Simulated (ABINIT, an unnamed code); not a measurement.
Planning a run of ABINIT 10.8.3.22 (patched build) on BP (F-43m). The input:

```
acell 3*1.0 Angstrom
rprim 
  0.000000000000 2.269000000000 2.269000000000
  2.269000000000 0.000000000000 2.269000000000
  2.269000000000 2.269000000000 0.000000000000
ntypat 2
znucl 5 15
natom 2
typat 1 2
xred 
  0.000000000000 0.000000000000 0.000000000000
  0.250000000000 0.250000000000 0.250000000000
pp_dirpath "pseudos"
pseudos "B.upf, P.upf"
ecut 34
ngkpt 6 6 6
nshiftk 1
shiftk 0 0 0
kptopt 1
chksymbreak 0
istwfk *1
occopt 1
irdwfk 1
optdriver 3
nband 25
ecuteps 4.2
inclvkb 2
awtr 1
symchi 1
gwcalctyp 2
nfreqre 16
freqremax 40 eV
nfreqim 8
spmeth 1
nomegasf 120
indata_prefix "in"
outdata_prefix "out"
tmpdata_prefix "tmp"
```

```sh
abinit run.abi > log
```

Q: How long will it take on 1 MPI rank of Arm Neoverse V2, shared host, and how much memory?

It took 18 s; on shared hardware allow 9.2 s to 37 s. Peak host memory was 0.17 GiB.

[Paths, hosts, dates, memory and timing lines, banners, echoed tables and standing remarks are left out of the program output.]

[Logs are printed without paths, hosts, clocks, repeated set-up lines and the standing remarks that a program may print on its own settings, such as how far it seeks lower states.]

[Runs of the session that timed out or met a known fault of the program may be left out.]

[Hosts, paths, dates, database ids (printed as entryN), source tags and the programs' standing remarks are cut or masked in the printed files.]

[G0W0 gaps are taken among the corrected bands and points alone; a level outside them can change the order at an edge.]

[Where the unnamed code stands beside ABINIT at settings called matched, ABINIT's density can come from a denser mesh and the files from another edition; pairs whose starting gaps differed by over 0.03 eV were left out, so agreement reads better than it is.]
